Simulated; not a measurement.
# Lattice dynamics of CsBr (Pm-3m), part 2 of 3

Aim: the vibrations of CsBr (Pm-3m), their spectra, and whether the structure is stable.

DFT PBE, scalar-relativistic, plane waves, PAW.

So far. Step 3 (Relaxing to small forces for the phonons): The forces vanish by symmetry and the pressure is 0.004 GPa, within the tolerances set. The cell now holds 42.28 Å³/atom. The relaxed cell has a = 4.389 Å (conventional setting).

The database entry behind the starting cell differs from later determinations by our own check (0.1 to 0.3 % short, probably kX units), so it need not match the best structure at ambient conditions.

## (4) Modes at Γ

The zone centre comes first: it holds the modes that light can see, as far as symmetry allows. The response to a homogeneous field gives the Born charges and the dielectric tensor.

Input file input.yaml:

```yaml
crystal:
  lattice:
    - [4.3893097455, 0.0, 0.0]
    - [0.0, 4.3893097455, 0.0]
    - [0.0, 0.0, 4.3893097455]
  atoms:
    - { symbol: Cs, position: [0.0, 0.0, 0.0] }
    - { symbol: Br, position: [0.5, 0.5, 0.5] }
kpoints:
  mp_grid: { grid: [6, 6, 6] }
hamiltonian:
  xc: pbe
scf:
  occupations: { method: fixed }
output:
  eigenvalues: true
phonons:
  method: dfpt
  dielectric: true
  rigid_motions: translations
```

Command:

```
$ dft run input.yaml --threads 4 --pin off --max-ram 7168MiB --backend cpu --events-out ev --progress --plain --runs-dir out
```

Numbers of over 12 decimals in the logs are rounded to 6 here.

The program printed:

```text
[...]
Crystal: 2 atoms, lattice volume = 84.565 Å³
Basis set: ecut = 420 eV, 1647 PW (Γ), exchange–correlation on 60×60×60 points (8 copies of the dense FFT grid, shifted against one another)
Bands: 12, of which v1, the nominal top of the filled ones, is band 8 counted from 1 (7 counted from 0)
Symmetry: 48 space group operations
k-points: 40 of 216 (irreducible under 8 space group operations, time reversal used)
[...]
SCF iter   1: F=—  HF=-8457.482239 eV  |F-HF|=—  |Δ(HF+E_count)|=         —  Δρ=3.23e-4  dr2=9.75e-5  ethr=1.77e-3  ⟨swp⟩=6.4  Hψ=2768  notcnv=0  defer=73
[...]
SCF iter   8: F=-8457.482794 eV  HF=-8457.482794 eV  |F-HF|=5.46e-12  |Δ(HF+E_count)|=  1.15e-10  Δρ=7.04e-8  dr2=6.10e-12  ethr=1.00e-12  ⟨swp⟩=9.4  Hψ=3400  notcnv=0
SCF 1 converged in 8 iterations: F = -8457.482794 eV  dr2 = 6.10e-12
[...]
DFPT response loops at Γ: preconditioner auto → none (the input reference at scf.mixing.eps_inf says where Resta's filter doesn't serve); β = 0.50; Broyden in place of MSR1
── the response to a field inside a basis, on 6×6×6 k-points: an SCF that follows is theirs, and a resumed run solves both again ──
Bands: 9, of which v1, the nominal top of the filled ones, is band 8 counted from 1 (7 counted from 0)
k-points: 10 of 216
[...]
Eigensolver: Dense (10 Hₖ)
SCF iter   1: F=—  HF=-8457.481669 eV  |F-HF|=—  |Δ(HF+E_count)|=         —  Δρ=3.86e-5  dr2=1.96e-7  ethr=1.00e-1
[...]
SCF iter   2: F=-8457.481672 eV  HF=-8457.481672 eV  |F-HF|=8.97e-7  |Δ(HF+E_count)|=   2.42e-6  Δρ=2.03e-5  dr2=5.94e-8  ethr=1.23e-9
SCF 1 converged in 2 iterations: F = -8457.481672 eV  dr2 = 5.94e-8
[...]
SCF converged after 8 iterations
Free energy (F): -8457.482794 eV
[...]
Internal energy: -8457.482794 eV  (E = F + TS)
E sigma→0 (E₀):  -8457.482794 eV
Fermi energy:    2.533567 eV
[...]
--- Band table (eV; the first three rows and the last of 40) ---
  k-point 0: bands = [... 4 lower, -3.9678, 2.5130, 2.5130, 2.5130, 6.7884, 7.5105, 7.5105, 11.4336]
  k-point 1: bands = [... 4 lower, -3.9479, 2.1537, 2.4757, 2.4757, 7.3913, 7.6739, 8.0482, 11.2744]
  k-point 2: bands = [... 4 lower, -3.9075, 1.5853, 2.3986, 2.3986, 8.1048, 8.6602, 9.2555, 11.1310]
  k-point 39: bands = [... 4 lower, -4.3060, 1.5102, 1.5102, 1.5102, 10.5314, 10.5314, 10.5314, 11.3417]
--- Phonons (Γ-DFPT): 2 representative perturbations + reference, on 40 of 216 k-points (Σ response iterations 6) ---
  k mesh reduced under 8 symmetry operations, with k and −k counted as one. Each operation leaves every solved perturbation unchanged. A smaller set is not considered because the run solves the response to a homogeneous field
  ASR residual: 5.593e-4 → 0.000e0 eV/Å²; symmetrization residual: 1.016e-5 eV/Å²
  ASR residual per site (eV/Å²): 5.59e-4 1.40e-4
  Γ frequencies (cm⁻¹): 0.00 0.00 0.00 55.03 55.03 55.03
  ε∞ (high-frequency dielectric tensor):
        2.932467     0.000000     0.000000
        0.000000     2.932467     0.000000
        0.000000     0.000000     2.932467
  ε⁰ (static dielectric tensor: ions relaxed, cell fixed):
        9.621488    -0.000000     0.000000
       -0.000000     9.621488     0.000000
        0.000000     0.000000     9.621488
  ε⁰ − ε∞ (ionic part):
        6.689021    -0.000000    -0.000000
       -0.000000     6.689021     0.000000
       -0.000000     0.000000     6.689021
  softest optical mode at Γ: 55.03 cm⁻¹; the repairs (sum rule, projections) moved no ω² at Γ by more than (1.16 cm⁻¹)²
  Born effective charges Z* (e; rows j = field, columns β = displacement):
    site 0:
         1.31810    0.00000    0.00000
        -0.00000    1.31810    0.00000
         0.00000    0.00000    1.31810
    site 1:
        -1.31810   -0.00000    0.00000
         0.00000   -1.31810    0.00000
         0.00000    0.00000   -1.31810
  Z* charge neutrality: 1.119e-3 e pre-enforcement
  solved inside a basis spanned on kpoints, on 6×6×6 k-points, its susceptibility summed on 10×10×10: ε∞ is read to err by 6.4e-3, Z* by 1.0e-2 e (field_mesh: kpoints solves on kpoints); Z* is corrected for what the basis lacks
  optical modes at Γ without the LO–TO term, one row a degenerate level:
      ω (cm⁻¹)  modes    IR ((D/Å)²/amu)
         55.03      3             2.4097
  optical modes at Γ + LO–TO along q̂ = [1.0000, 0.0000, 0.0000]:
      ω (cm⁻¹)  modes    IR ((D/Å)²/amu)
         55.03      2             1.6065
         99.68      1             0.8032
  optical modes at Γ + LO–TO along q̂ = [0.0000, 1.0000, 0.0000]:
      ω (cm⁻¹)  modes    IR ((D/Å)²/amu)
         55.03      2             1.6065
         99.68      1             0.8032
  optical modes at Γ + LO–TO along q̂ = [0.0000, 0.0000, 1.0000]:
      ω (cm⁻¹)  modes    IR ((D/Å)²/amu)
         55.03      2             1.6065
         99.68      1             0.8032
```

The job ended after 7.6 s (4 threads of Arm Neoverse V1, shared host; peak memory 0.5 GiB; 27 s of CPU time).

Numbers from this step:

* sum-rule residual before enforcement: 5.59e-4 eV/Å²
* miss of the charge sum rule: 0.001119 e
* estimated error of the dielectric tensor: 0.006441
* estimated error of the Born charges: 0.01023 e
* point group: m-3m
* highest optical mode at the zone centre (no LO-TO term): 55.03 cm⁻¹
* lowest optical zone-centre mode: 55.03 cm⁻¹
* mean high-frequency dielectric constant: 2.932
* largest Born charge (third of the trace): 1.318 e
* mean static dielectric constant: 9.621
* top of the zone-centre spectrum with the field: 99.68 cm⁻¹

Without the LO-TO term. Patterns of degenerate modes are one choice out of their space. Modes at Γ, with each element's share of the kinetic energy:

```csv
mode,frequency (cm⁻¹),symmetry,Cs %,Br %
1,0.0,acoustic,62,38
2,0.0,acoustic,62,38
3,0.0,acoustic,62,38
4,55.0,T1u,38,62
5,55.0,T1u,38,62
6,55.0,T1u,38,62
```

Displacements in mode 6 (55.0 cm⁻¹), the largest set to 1:
```
Cs1  0.00  0.03 -0.60
Br2  0.00 -0.05  1.00
```

Optical modes at the zone centre, without and with the macroscopic field of the longitudinal modes; each column is sorted by frequency, so a row need not hold one and the same mode. Modes with and without the field, by row:

| rank among optical modes | no field (cm⁻¹) | q along (1, 0, 0) (cm⁻¹) |
| --- | --- | --- |
| 1 | 55 | 55 |
| 2 | 55 | 55 |
| 3 | 55 | 99.7 |

Born charge (rows field, columns displacement) (e), principal values of the symmetric part by kind of site:

```csv
atom,atoms with these values,low,middle,high,mean
Cs1,1,1.32,1.32,1.32,1.32
Br2,1,-1.32,-1.32,-1.32,-1.32
```

In full for Br2:

```
-1.32  0.00  0.00
 0.00 -1.32  0.00
 0.00  0.00 -1.32
```

High-frequency dielectric tensor:

```
2.93 0.00 0.00
0.00 2.93 0.00
0.00 0.00 2.93
```

Static dielectric tensor (ions relaxed, fixed cell):

```
9.62 0.00 0.00
0.00 9.62 0.00
0.00 0.00 9.62
```

Transverse modes. Lines of the infrared spectrum (strongest = 100):

| position (cm⁻¹) | label | relative intensity |
| --- | --- | --- |
| 55 | T1u | 100 |

Before it was imposed, the acoustic sum rule was missed by 5.6e-4 eV/Å² and the charge sum rule by 0.0011 e. Small misses are needed for a sound result but don't prove that mesh and cutoff are converged. The lowest optical mode is real, 55.0 cm⁻¹.

## (5) Phonons on a q mesh

Stability and thermal properties need the whole zone. Linear response on a 2×2×2 q mesh gives force constants as far as a supercell of that size would, and the tensors from the zone-centre run are typed in so that the long-range dipole term is interpolated apart.

input.yaml, the sections that differ from step 4:

```yaml
phonons:
  method: dfpt
  qmesh: [2, 2, 2]
  temperatures: { t_max: 1000, t_step: 50 }
  qpath:
    path:
      - [[0.0, 0.0, 0.0], [0.0, 0.5, 0.0], [0.5, 0.5, 0.0], [0.0, 0.0, 0.0], [0.5, 0.5, 0.5], [0.0, 0.5, 0.0]]
      - [[0.5, 0.5, 0.5], [0.5, 0.5, 0.0]]
    npoints: 10
  non_analytic_term:
    high_frequency_dielectric_tensor: [[2.9325, 0.0, 0.0], [0.0, 2.9325, 0.0], [0.0, 0.0, 2.9325]]
    born_effective_charges:
      - { species: Cs, tensor: [[1.3181, 0.0, 0.0], [0.0, 1.3181, 0.0], [0.0, 0.0, 1.3181]] }
      - { species: Br, tensor: [[-1.3181, 0.0, 0.0], [0.0, -1.3181, 0.0], [0.0, 0.0, -1.3181]] }
    source: "zone-centre run at this cell"
# crystal, kpoints, hamiltonian, scf, output: as in step 4
```

The program printed:

```text
[...]
Crystal: 2 atoms, lattice volume = 84.565 Å³
Basis set: ecut = 420 eV, 1647 PW (Γ), exchange–correlation on 60×60×60 points (8 copies of the dense FFT grid, shifted against one another)
Bands: 12, of which v1, the nominal top of the filled ones, is band 8 counted from 1 (7 counted from 0)
Symmetry: 48 space group operations
k-points: 20 of 216
[...]
SCF iter   1: F=—  HF=-8457.482208 eV  |F-HF|=—  |Δ(HF+E_count)|=         —  Δρ=3.11e-4  dr2=8.30e-5  ethr=1.77e-3  ⟨swp⟩=6.3  Hψ=1387  notcnv=0  defer=35
[...]
SCF iter   8: F=-8457.482794 eV  HF=-8457.482794 eV  |F-HF|=7.28e-12  |Δ(HF+E_count)|=  4.73e-11  Δρ=6.70e-8  dr2=7.38e-12  ethr=1.00e-12  ⟨swp⟩=7.0  Hψ=1746  notcnv=0
SCF 1 converged in 8 iterations: F = -8457.482794 eV  dr2 = 7.38e-12
[...]
NSCF: frozen V_eff on 20 k-points
[...]
DFPT response loops at q = (0, 0, 0) (fractional): preconditioner auto → none (the input reference at scf.mixing.eps_inf says where Resta's filter doesn't serve); β = 0.50; Broyden in place of MSR1
[...]
SCF converged after 8 iterations
Free energy (F): -8457.482794 eV
[...]
Internal energy: -8457.482794 eV  (E = F + TS)
E sigma→0 (E₀):  -8457.482794 eV
Fermi energy:    2.533567 eV
[...]
--- Band table (eV; the first three rows and the last of 20) ---
  k-point 0: bands = [... 4 lower, -3.9678, 2.5130, 2.5130, 2.5130, 6.7884, 7.5105, 7.5105, 11.4336]
  k-point 1: bands = [... 4 lower, -3.9479, 2.1537, 2.4757, 2.4757, 7.3913, 7.6739, 8.0482, 11.2744]
  k-point 2: bands = [... 4 lower, -3.9075, 1.5853, 2.3986, 2.3986, 8.1048, 8.6602, 9.2555, 11.1310]
  k-point 19: bands = [... 4 lower, -4.3060, 1.5102, 1.5102, 1.5102, 10.5314, 10.5314, 10.5314, 11.3417]
--- Phonons (Γ-DFPT): 2 representative perturbations + reference (Σ response iterations 6) ---
  ASR residual: 5.412e-4 → 0.000e0 eV/Å²; symmetrization residual: 1.113e-5 eV/Å²
  ASR residual per site (eV/Å²): 5.41e-4 1.09e-4
  Γ frequencies (cm⁻¹): 0.00 0.00 0.00 55.03 55.03 55.03
--- Phonons (arbitrary-q DFPT): 4 irreducible q on the 2×2×2 mesh ---
  q = [0.0000, 0.0000, 0.0000] (star 1, of the zone-centre solve; hermiticity 4.00e-5, symmetrization 8.79e-14): -0.00 -0.00 0.00 55.03 55.03 55.03
  q = [0.0000, 0.0000, -0.5000] (star 3, 4 solved perturbations in 208 linear systems a pass and spin channel, the states on 64 of 216 k-point pairs; hermiticity 1.11e-13, symmetrization 2.91e-13): 30.16 30.16 45.52 45.52 70.87 84.88
[...]
q = [-0.5000, -0.5000, -0.5000] (star 1, 2 solved perturbations on 40 of 216 k-point pairs; hermiticity 1.43e-13, symmetrization 5.05e-13): 51.07 51.07 51.07 68.01 68.01 68.01
  sum rule: each row above includes the acoustic sum rule's correction from the zone centre's row sums; it moved no ω² by more than (1.05 cm⁻¹)²
  mesh force constants: q→R imaginary residual 9.32e-18; ASR residual 5.412e-4 → 0.000e0 eV/Å²; symmetrization residual 1.554e-15 eV/Å²
  interpolated dispersion: 63 rows × 6 modes
  density of states and harmonic sums: on the 14×14×14 q-mesh, interpolated from the force constants of a 2×2×2 supercell (with the dipole–dipole term of supplied tensors)
  largest difference from the sums on the solved wave vectors: F 9.21e-2 eV, S 1.24e-4 and C_V 3.22e-5 eV/K
  zero-point energy: 0.019307 eV/cell   skipped modes (ω ≤ 0): 3   left out of the sums: 1.82e-4 of the cell's modes: C_V's classical limit lies that fraction below 3 k_B per atom; for a crystal, a wire or a layer, F and S can be off by more, and a phonons.interpolated_qmesh denser along its periods is the remedy for the sampling
```

It took 13 s on 4 threads; peak memory 0.53 GiB.

Numbers from this step:

```
sum-rule residual before enforcement                    : 5.41e-4 eV/Å²
lowest frequency on the path                            : 0 cm⁻¹
highest frequency on the path or at a solved wavevector : 99.7 cm⁻¹
mean frequency                                          : 51.9 cm⁻¹
Debye temperature (second moment)                       : 101 K
logarithmic mean frequency                              : 48.9 cm⁻¹
lowest mode on the q mesh (acoustic modes at Γ apart)   : 26.13 cm⁻¹
zero-point energy per atom                              : 9.65 meV
heat capacity at 300 K                                  : 24.80 J/(mol atoms K)
vibrational entropy at 300 K                            : 61.18 J/(mol atoms K)
```

Frequencies (cm⁻¹) solved at each irreducible wavevector; negative means imaginary. Frequencies by wavevector, by row:

```
q in reciprocal lattice units  star  mode 1  mode 2  mode 3  mode 4  mode 5  mode 6
                        0 0 0     1       0       0       0      55      55      55
                     0 0 -0.5     3    30.2    30.2    45.5    45.5    70.9    84.9
                  0 -0.5 -0.5     3    26.1    39.6    49.9    49.9    69.3    69.3
               -0.5 -0.5 -0.5     1    51.1    51.1    51.1      68      68      68
```

Interpolated from a 2×2×2 q mesh, rough between the solved points, with the LO-TO term (at Γ the limit along the path; where Γ stands inside the path, tables give the limit on arrival). The phonon branches at the labelled points (cm⁻¹):

```
    point  branch 1  branch 2  branch 3  branch 4  branch 5  branch 6
        Γ         0         0         0        55        55       100
  halfway        19        19        44        52        52        96
        X        30        30        46        46        71        85
  halfway        28        43        44        56        64        76
        M        26        40        50        50        69        69
  halfway        23        36        48        49        64        82
        Γ         0         0         0        55        55       100
  halfway        37        37        51        60        60        73
        R        51        51        51        68        68        68
  halfway        40        44        54        54        62        72
        X        30        30        46        46        71        85
jump to R        51        51        51        68        68        68
  halfway        41        50        50        56        69        69
        M        26        40        50        50        69        69
```

The phonon branches as a text plot (rows in cm⁻¹):

```
     98 |***                    ****
     93 |   **                 *    *
     89 |     *               *      **
     85 |      ***                                      **
     81 |         *          *         *               *
     77 |          *       **                         *
     73 |       *   **    *             *           **   *
     69 |      * **   *****              ***********   ** *******
     64 |          ***     ***             **    ***  *    *
     60 |     *               **       ****       ****      *
     56 |**        **    **     *******             **       *
     52 |  ***    *  ****  ** ***       ************ **   *******
     48 |     ** *  *** **   *             **    **   ***  *  *
     44 |   *   *****     *** *        * **        **    *  *  *
     39 |          * ***** **                       ***      *  *
     35 |         *          *       ** *            ***
     31 |      ****           **       *               ***    **
     27 |  *  *    **********       ***                         *
     23 |    *               * **
     19 | * *                 *     *
     15 |                      **  *
     10 |* *                    ** *
      6 | *                      *
      2 |*                        *
         Γ      X      M          Γ            R        X|R     M
```

(Part 2 of 3 ends here.)

[Logs are printed without paths, hosts, clocks, repeated set-up lines and the standing remarks that a program may print on its own settings, such as how far it seeks lower states.]

[Hosts, paths, dates, database ids (printed as entryN), source tags and the programs' standing remarks are cut or masked in the printed files.]
